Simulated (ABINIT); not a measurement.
# CsPbCl3 (Pm-3m): one start, several treatments of the self-energy

How much does the gap of CsPbCl3 (Pm-3m) depend on the approximation to the self-energy?

Calculated with ABINIT 10.8.3; PBE and many-body steps on it, plane waves.

Report form: the programs' logs are mostly left out.

## (1) The starting structure

Symmetry: Pm-3m, No. 221, cubic system. The conventional cell has a = 5.605 Å, b = 5.605 Å, c = 5.605 Å, α = 90.00°, β = 90.00°, γ = 90.00°. Cs has 12 Cl at 3.96 Å nearest. Nearest to Pb lie 6 Cl at 2.80 Å. Nearest to Cl lie 2 Pb at 2.80 Å and 4 Cs at 3.96 Å. Farther neighbours and most contacts between anions are not listed.

Coordinates:

```cif
data_structure
_symmetry_space_group_name_H-M 'P 1'
_symmetry_Int_Tables_number 1
_cell_length_a 5.6050
_cell_length_b 5.6050
_cell_length_c 5.6050
_cell_angle_alpha 90.000
_cell_angle_beta 90.000
_cell_angle_gamma 90.000
_cell_volume 176.09
loop_
_atom_site_label
_atom_site_type_symbol
_atom_site_fract_x
_atom_site_fract_y
_atom_site_fract_z
_atom_site_occupancy
Cs1 Cs 0.00000 0.00000 0.00000 1
Pb2 Pb 0.50000 0.50000 0.50000 1
Cl3 Cl 0.50000 0.50000 0.00000 1
Cl4 Cl 0.00000 0.50000 0.50000 1
Cl5 Cl 0.50000 0.00000 0.50000 1
```

The cell and positions come from the Crystallography Open Database and are kept as given unless a step says otherwise. Spin-orbit coupling is left out unless a step names it.

## (2) Empty states on the mesh, 2×2×2 mesh, 292 bands

This step: ABINIT 10.8.3; DFT, PBE, plane waves, norm-conserving pseudopotentials.

The sums over transitions need many empty states on a uniform mesh; this step solves for them.

Input file run.abi:

```
acell 3*1.0 Angstrom
rprim 
  5.605000000000 0.000000000000 0.000000000000
  0.000000000000 5.605000000000 0.000000000000
  0.000000000000 0.000000000000 5.605000000000
ntypat 3
znucl 55 82 17
natom 5
typat 1 2 3 3 3
xred 
  0.000000000000 0.000000000000 0.000000000000
  0.500000000000 0.500000000000 0.500000000000
  0.500000000000 0.500000000000 0.000000000000
  0.000000000000 0.500000000000 0.500000000000
  0.500000000000 0.000000000000 0.500000000000
pp_dirpath "pseudos"
pseudos "Cs.upf, Pb.upf, Cl.upf"
ecut 25
ngkpt 2 2 2
nshiftk 1
shiftk 0 0 0
kptopt 1
chksymbreak 0
iscf -2
irdden 1
istwfk *1
nband 292
nbdbuf 26
tolwfr 1e-09
nstep 60
prtvol 0
indata_prefix "in"
outdata_prefix "out"
tmpdata_prefix "tmp"
```

The run is started by

```
> OMP_NUM_THREADS=1 mpirun -n 8 abinit run.abi > log
```

Elapsed: 2.2 min, on 8 MPI ranks of Intel Xeon 6975P-C (Granite Rapids), shared host; peak memory 0.84 GiB.

Numbers from this step:

| Item | Value |
| --- | --- |
| gap | 1.933 eV |
| k of the valence top | 0.5, 0.5, 0.5 |
| k of the conduction bottom | 0.5, 0.5, 0.5 |
| least direct gap | 1.933 eV |
| k points computed | 4 |
| lowest point of the top converged band, above the valence top | 65.1620 eV |

On this mesh the gap is 1.933 eV.

The density comes from a self-consistent run that is not shown.

## (3) Screening, 2×2×2 mesh, 266 bands, screening to 152.4 eV

The RPA dielectric matrix is built and inverted for each q.

This step: RPA screening on PBE, plane waves, norm-conserving pseudopotentials.

run.abi: that of step 2 with these lines changed.

```diff
@@ -23,10 +23,11 @@
 chksymbreak 0
-iscf -2
-irdden 1
 istwfk *1
-nband 292
-nbdbuf 26
-tolwfr 1e-09
-nstep 60
-prtvol 0
+occopt 1
+irdwfk 1
+optdriver 3
+nband 266
+ecuteps 5.6
+inclvkb 2
+awtr 1
+symchi 1
 indata_prefix "in"
```

Run time: 70 s. Hardware: 8 MPI ranks; peak memory 2.7 GiB.

This step gave:

| Property | Result |
| --- | --- |
| ε∞ with local fields, on this mesh, along the program's q direction | 7.191 |
| the same without local fields | 8.286 |
| plasma frequency | 18.56 eV |
| plane waves in the screening matrix | 739 |

Local fields lower ε∞ by 13 %. On a Γ-centred mesh this coarse the value itself is usually too large, while a short band sum pulls it down.

## (4) G0W0, Godby-Needs plasmon pole

The self-energy is evaluated for the states that the input lists, and the levels follow from it, in one-shot runs by the linearised quasiparticle equation.

This step: G0W0 on PBE, plane waves, norm-conserving pseudopotentials.

run.abi: that of step 3 with these lines changed.

```diff
@@ -26,8 +26,17 @@
 irdwfk 1
-optdriver 3
+optdriver 4
 nband 266
+gwcalctyp 0
+ecutsigx 25
+symsigma 1
+nkptgw 2
+kptgw 
+  0.5000000000 0.5000000000 0.5000000000
+  0.0000000000 0.0000000000 0.0000000000
+bdgw 
+  19 25
+  20 25
 ecuteps 5.6
-inclvkb 2
-awtr 1
-symchi 1
+irdscr 1
+ppmodel 1
 indata_prefix "in"
```

It took 73 s on 8 MPI ranks; peak memory 3.1 GiB.

This step gave:

```
G0W0 gap on the points computed              : 3.166 eV
starting gap on the mesh                     : 1.933 eV
k of the valence top                         : 0.5, 0.5, 0.5
k of the conduction bottom                   : 0.5, 0.5, 0.5
Z at the valence top                         : 0.788
Z at the conduction bottom                   : 0.818
least direct G0W0 gap on the computed points : 3.166 eV
```

The gap on the mesh goes from 1.93 eV to 3.17 eV, a correction of +1.23 eV.

## (5) G0W0, Hybertsen-Louie plasmon pole

run.abi: that of step 4 with these lines changed.

```diff
@@ -40,3 +40,3 @@
 irdscr 1
-ppmodel 1
+ppmodel 2
 indata_prefix "in"
```

Wall time 78 s (8 MPI ranks); peak memory 2.9 GiB; 10 min of CPU time.

Numbers from this step:

- G0W0 gap on the points computed: 3.201 eV
- starting gap on the mesh: 1.933 eV
- k of the valence top: 0.5, 0.5, 0.5
- k of the conduction bottom: 0.5, 0.5, 0.5
- Z at the valence top: 0.826
- Z at the conduction bottom: 0.852
- least direct G0W0 gap on the computed points: 3.201 eV

Against G0W0 in ABINIT (2×2×2 mesh, 266 bands, screening to 152.4 eV, Godby-Needs plasmon pole), the gap moves by +0.035 eV.

## (6) G0W0, von der Linden-Horsch plasmon pole

run.abi: that of step 5 with these lines changed.

```diff
@@ -40,3 +40,3 @@
 irdscr 1
-ppmodel 2
+ppmodel 3
 indata_prefix "in"
```

It took 37 s on 8 MPI ranks; peak memory 2.5 GiB.

Numbers from this step:

* G0W0 gap on the points computed: 3.208 eV
* starting gap on the mesh: 1.933 eV
* k of the valence top: 0.5, 0.5, 0.5
* k of the conduction bottom: 0.5, 0.5, 0.5
* least direct G0W0 gap on the computed points: 3.208 eV

Against G0W0 in ABINIT (2×2×2 mesh, 266 bands, screening to 152.4 eV, Godby-Needs plasmon pole), the gap moves by +0.042 eV.

## (7) G0W0, Engel-Farid plasmon pole

run.abi: that of step 6 with these lines changed.

```diff
@@ -40,3 +40,3 @@
 irdscr 1
-ppmodel 3
+ppmodel 4
 indata_prefix "in"
```

Elapsed: 35 s, on 8 MPI ranks; peak memory 2.6 GiB; 4.7 min of CPU time.

Numbers from this step:

- G0W0 gap on the points computed: 3.255 eV
- starting gap on the mesh: 1.933 eV
- k of the valence top: 0.5, 0.5, 0.5
- k of the conduction bottom: 0.5, 0.5, 0.5
- least direct G0W0 gap on the computed points: 3.255 eV

Against G0W0 in ABINIT (2×2×2 mesh, 266 bands, screening to 152.4 eV, Godby-Needs plasmon pole), the gap moves by +0.089 eV.

## (8) One-shot SEX

This step: one-shot SEX on PBE, plane waves, norm-conserving pseudopotentials.

run.abi: that of step 7 with these lines changed.

```diff
@@ -28,3 +28,3 @@
 nband 266
-gwcalctyp 0
+gwcalctyp 6
 ecutsigx 25
@@ -40,3 +40,2 @@
 irdscr 1
-ppmodel 4
 indata_prefix "in"
```

The job ended after 5.7 s (8 MPI ranks; peak memory 0.41 GiB; 43 s of CPU time).

Numbers from this step:

- quasiparticle gap on the points computed: 0.9030 eV
- starting gap on the mesh: 1.933 eV
- k of the valence top: 0.5, 0.5, 0.5
- k of the conduction bottom: 0, 0, 0
- least direct quasiparticle gap on the computed points: 1.660 eV

Against G0W0 in ABINIT (2×2×2 mesh, 266 bands, screening to 152.4 eV, Godby-Needs plasmon pole), the gap moves by −2.263 eV.

## (9) One-shot COHSEX

This step: one-shot COHSEX on PBE, plane waves, norm-conserving pseudopotentials.

run.abi: that of step 8 with these lines changed.

```diff
@@ -28,3 +28,3 @@
 nband 266
-gwcalctyp 6
+gwcalctyp 7
 ecutsigx 25
```

It took 6.2 s on 8 MPI ranks; peak memory 1.3 GiB; 47 s of CPU time.

This step gave:

| Quantity | Value |
| --- | --- |
| quasiparticle gap on the points computed | 4.522 eV |
| starting gap on the mesh | 1.933 eV |
| k of the valence top | 0.5, 0.5, 0.5 |
| k of the conduction bottom | 0.5, 0.5, 0.5 |
| least direct quasiparticle gap on the computed points | 4.522 eV |

Against G0W0 in ABINIT (2×2×2 mesh, 266 bands, screening to 152.4 eV, Godby-Needs plasmon pole), the gap moves by +1.356 eV.

## (10) One-shot Hartree-Fock

This step: one-shot Hartree-Fock on PBE, plane waves, norm-conserving pseudopotentials.

run.abi: that of step 9 with these lines changed.

```diff
@@ -27,4 +27,4 @@
 optdriver 4
-nband 266
-gwcalctyp 7
+nband 26
+gwcalctyp 5
 ecutsigx 25
@@ -38,4 +38,4 @@
   20 25
-ecuteps 5.6
-irdscr 1
+ixc_sigma 40
+fftgw 31
 indata_prefix "in"
```

Elapsed: 4.9 s, on 8 MPI ranks; peak memory 0.41 GiB; 37 s of CPU time.

Numbers from this step:

```
quasiparticle gap on the points computed              : 7.777 eV
starting gap on the mesh                              : 1.933 eV
k of the valence top                                  : 0.5, 0.5, 0.5
k of the conduction bottom                            : 0.5, 0.5, 0.5
least direct quasiparticle gap on the computed points : 7.777 eV
```

Against G0W0 in ABINIT (2×2×2 mesh, 266 bands, screening to 152.4 eV, Godby-Needs plasmon pole), the gap moves by +4.611 eV.

## (11) Screening, 2×2×2 mesh, 266 bands, screening to 152.4 eV

This step: RPA screening on PBE, plane waves, norm-conserving pseudopotentials.

run.abi: that of step 10 with these lines changed.

```diff
@@ -26,16 +26,14 @@
 irdwfk 1
-optdriver 4
-nband 26
-gwcalctyp 5
-ecutsigx 25
-symsigma 1
-nkptgw 2
-kptgw 
-  0.5000000000 0.5000000000 0.5000000000
-  0.0000000000 0.0000000000 0.0000000000
-bdgw 
-  19 25
-  20 25
-ixc_sigma 40
-fftgw 31
+optdriver 3
+nband 266
+ecuteps 5.6
+inclvkb 2
+awtr 1
+symchi 1
+gwcalctyp 2
+nfreqre 16
+freqremax 40 eV
+nfreqim 8
+spmeth 1
+nomegasf 120
 indata_prefix "in"
```

Wall time 2.4 min (8 MPI ranks); peak memory 7 GiB; 19 min of CPU time.

Numbers from this step:

| Item | Value |
| --- | --- |
| ε∞ with local fields, on this mesh, along the program's q direction | 7.340 |
| the same without local fields | 8.466 |
| plasma frequency | 18.56 eV |
| plane waves in the screening matrix | 739 |

## (12) G0W0, contour deformation

This step: G0W0 on PBE, plane waves, norm-conserving pseudopotentials.

run.abi: that of step 11 with these lines changed.

```diff
@@ -26,14 +26,17 @@
 irdwfk 1
-optdriver 3
+optdriver 4
 nband 266
+gwcalctyp 2
+ecutsigx 25
+symsigma 1
+nkptgw 2
+kptgw 
+  0.5000000000 0.5000000000 0.5000000000
+  0.0000000000 0.0000000000 0.0000000000
+bdgw 
+  19 25
+  20 25
 ecuteps 5.6
-inclvkb 2
-awtr 1
-symchi 1
-gwcalctyp 2
-nfreqre 16
-freqremax 40 eV
-nfreqim 8
-spmeth 1
-nomegasf 120
+irdscr 1
+gwmem 01
 indata_prefix "in"
```

Elapsed: 49 s, on 8 MPI ranks; peak memory 3.5 GiB.

This step gave:

```
G0W0 gap on the points computed              : 3.235 eV
starting gap on the mesh                     : 1.933 eV
k of the valence top                         : 0.5, 0.5, 0.5
k of the conduction bottom                   : 0.5, 0.5, 0.5
least direct G0W0 gap on the computed points : 3.235 eV
```

Against G0W0 in ABINIT (2×2×2 mesh, 266 bands, screening to 152.4 eV, Godby-Needs plasmon pole), the gap moves by +0.069 eV.

## (13) Screening, 2×2×2 mesh, 266 bands, screening to 152.4 eV

This step: RPA screening on PBE, plane waves, norm-conserving pseudopotentials.

run.abi: that of step 12 with these lines changed.

```diff
@@ -26,17 +26,11 @@
 irdwfk 1
-optdriver 4
+optdriver 3
 nband 266
-gwcalctyp 2
-ecutsigx 25
-symsigma 1
-nkptgw 2
-kptgw 
-  0.5000000000 0.5000000000 0.5000000000
-  0.0000000000 0.0000000000 0.0000000000
-bdgw 
-  19 25
-  20 25
 ecuteps 5.6
-irdscr 1
-gwmem 01
+inclvkb 2
+awtr 1
+symchi 1
+gwcalctyp 1
+nfreqre 0
+nfreqim 16
 indata_prefix "in"
```

Elapsed: 4.1 min, on 8 MPI ranks; peak memory 3.6 GiB.

This step gave:

- ε∞ with local fields, on this mesh, along the program's q direction: 7.191
- the same without local fields: 8.286
- plasma frequency: 18.56 eV
- plane waves in the screening matrix: 739

## (14) G0W0, analytic continuation

This step: G0W0 on PBE, plane waves, norm-conserving pseudopotentials.

run.abi: that of step 13 with these lines changed.

```diff
@@ -26,11 +26,19 @@
 irdwfk 1
-optdriver 3
+optdriver 4
 nband 266
+gwcalctyp 1
+ecutsigx 25
+symsigma 1
+nkptgw 2
+kptgw 
+  0.5000000000 0.5000000000 0.5000000000
+  0.0000000000 0.0000000000 0.0000000000
+bdgw 
+  19 25
+  20 25
 ecuteps 5.6
-inclvkb 2
-awtr 1
-symchi 1
-gwcalctyp 1
-nfreqre 0
-nfreqim 16
+irdscr 1
+nomegasi 12
+omegasimax 25 eV
+gwmem 01
 indata_prefix "in"
```

Run time: 46 s. Hardware: 8 MPI ranks; peak memory 5.7 GiB; 6.1 min of CPU time.

This step gave:

| Item | Value |
| --- | --- |
| G0W0 gap on the points computed | 3.156 eV |
| starting gap on the mesh | 1.933 eV |
| k of the valence top | 0.5, 0.5, 0.5 |
| k of the conduction bottom | 0.5, 0.5, 0.5 |
| least direct G0W0 gap on the computed points | 3.156 eV |

Against G0W0 in ABINIT (2×2×2 mesh, 266 bands, screening to 152.4 eV, Godby-Needs plasmon pole), the gap moves by −0.010 eV.

## (15) Side by side

Times are wall times on 8 MPI ranks of Intel Xeon 6975P-C (Granite Rapids), shared host, good to a factor of about two. A run's time includes the screening step that it read.

```tsv
run	mesh	bands	screening cutoff (eV)	DFT gap (eV)	gap on the mesh (eV)	direct (eV)	ε∞ used	time
G0W0, Godby-Needs plasmon pole	2×2×2	266	152.4	1.933	3.166	3.166	7.19	2.4 min
G0W0, Hybertsen-Louie plasmon pole	2×2×2	266	152.4	1.933	3.201	3.201	7.19	2.5 min
G0W0, von der Linden-Horsch plasmon pole	2×2×2	266	152.4	1.933	3.208	3.208	7.19	1.8 min
G0W0, Engel-Farid plasmon pole	2×2×2	266	152.4	1.933	3.255	3.255	7.19	1.8 min
one-shot SEX	2×2×2	266	152.4	1.933	0.903	1.660	7.19	76 s
one-shot COHSEX	2×2×2	266	152.4	1.933	4.522	4.522	7.19	76 s
one-shot Hartree-Fock	2×2×2	-	-	1.933	7.777	7.777	-	4.9 s
G0W0, contour deformation	2×2×2	266	152.4	1.933	3.235	3.235	7.34	3.2 min
G0W0, analytic continuation	2×2×2	266	152.4	1.933	3.156	3.156	7.19	4.9 min
```

## (16) Outcome

| Item | Value |
| --- | --- |
| G0W0, Godby-Needs plasmon pole | 3.166 eV |
| G0W0, Hybertsen-Louie plasmon pole | 3.201 eV |
| G0W0, von der Linden-Horsch plasmon pole | 3.208 eV |
| G0W0, Engel-Farid plasmon pole | 3.255 eV |
| one-shot SEX | 0.903 eV |
| one-shot COHSEX | 4.522 eV |
| one-shot Hartree-Fock | 7.777 eV |
| G0W0, contour deformation | 3.235 eV |
| G0W0, analytic continuation | 3.156 eV |
| known limits | not at the basis limit; exchange with frozen shells missing; no spin-orbit coupling; coarse k mesh |

G0W0, Hybertsen-Louie plasmon pole: +0.035 eV against G0W0, Godby-Needs plasmon pole. G0W0, von der Linden-Horsch plasmon pole: +0.042 eV against G0W0, Godby-Needs plasmon pole. G0W0, Engel-Farid plasmon pole: +0.089 eV against G0W0, Godby-Needs plasmon pole. One-shot SEX: −2.263 eV against G0W0, Godby-Needs plasmon pole. One-shot COHSEX: +1.356 eV against G0W0, Godby-Needs plasmon pole. One-shot Hartree-Fock: +4.611 eV against G0W0, Godby-Needs plasmon pole. G0W0, contour deformation: +0.069 eV against G0W0, Godby-Needs plasmon pole. G0W0, analytic continuation: −0.010 eV against G0W0, Godby-Needs plasmon pole. Bare exchange alone opens the gap to 7.78 eV; against G0W0, correlation takes back 4.61 eV. Static COHSEX lies above G0W0: it lacks the factor Z and overstates the Coulomb hole of the filled states. Bands and cutoff are finite, so the gap is not at the basis limit. The miss can reach some tenths of an eV and take either sign; the mesh is an error of its own. In the G0W0 runs levels were corrected at 2 k points alone, so a gap called «on the mesh» is the least over those, and an edge elsewhere would be missed. The 2×2×2 mesh is coarse for this cell, which bears on the long-range parts of exchange and screening. Where an edge is built on 6p states of lead, bismuth or thallium, scalar-relativistic gaps usually stand too wide, by a few tenths to over one eV. This is the ideal cubic cell; many perovskites, halides above all, are cubic only on average, and local tilts or off-centring can widen the gap. The norm-conserving file of at least one element keeps a d shell over frozen s and p shells of the same row. Exchange with those shells is missing from the self-energy, an error of 0.3 to 0.9 eV in cases checked, whose sign depends on which edge lies on those atoms. The many-body steps are scalar-relativistic: spin-orbit coupling is not in them.

[Paths, hosts, dates, memory and timing lines, banners, echoed tables and standing remarks are left out of the program output.]

[Logs are printed without paths, hosts, clocks, repeated set-up lines and the standing remarks that a program may print on its own settings, such as how far it seeks lower states.]

[Runs of the session that timed out or met a known fault of the program may be left out.]

[Hosts, paths, dates, database ids (printed as entryN), source tags and the programs' standing remarks are cut or masked in the printed files.]

[G0W0 gaps are taken among the corrected bands and points alone; a level outside them can change the order at an edge.]

[Where the unnamed code stands beside ABINIT at settings called matched, ABINIT's density can come from a denser mesh and the files from another edition; pairs whose starting gaps differed by over 0.03 eV were left out, so agreement reads better than it is.]
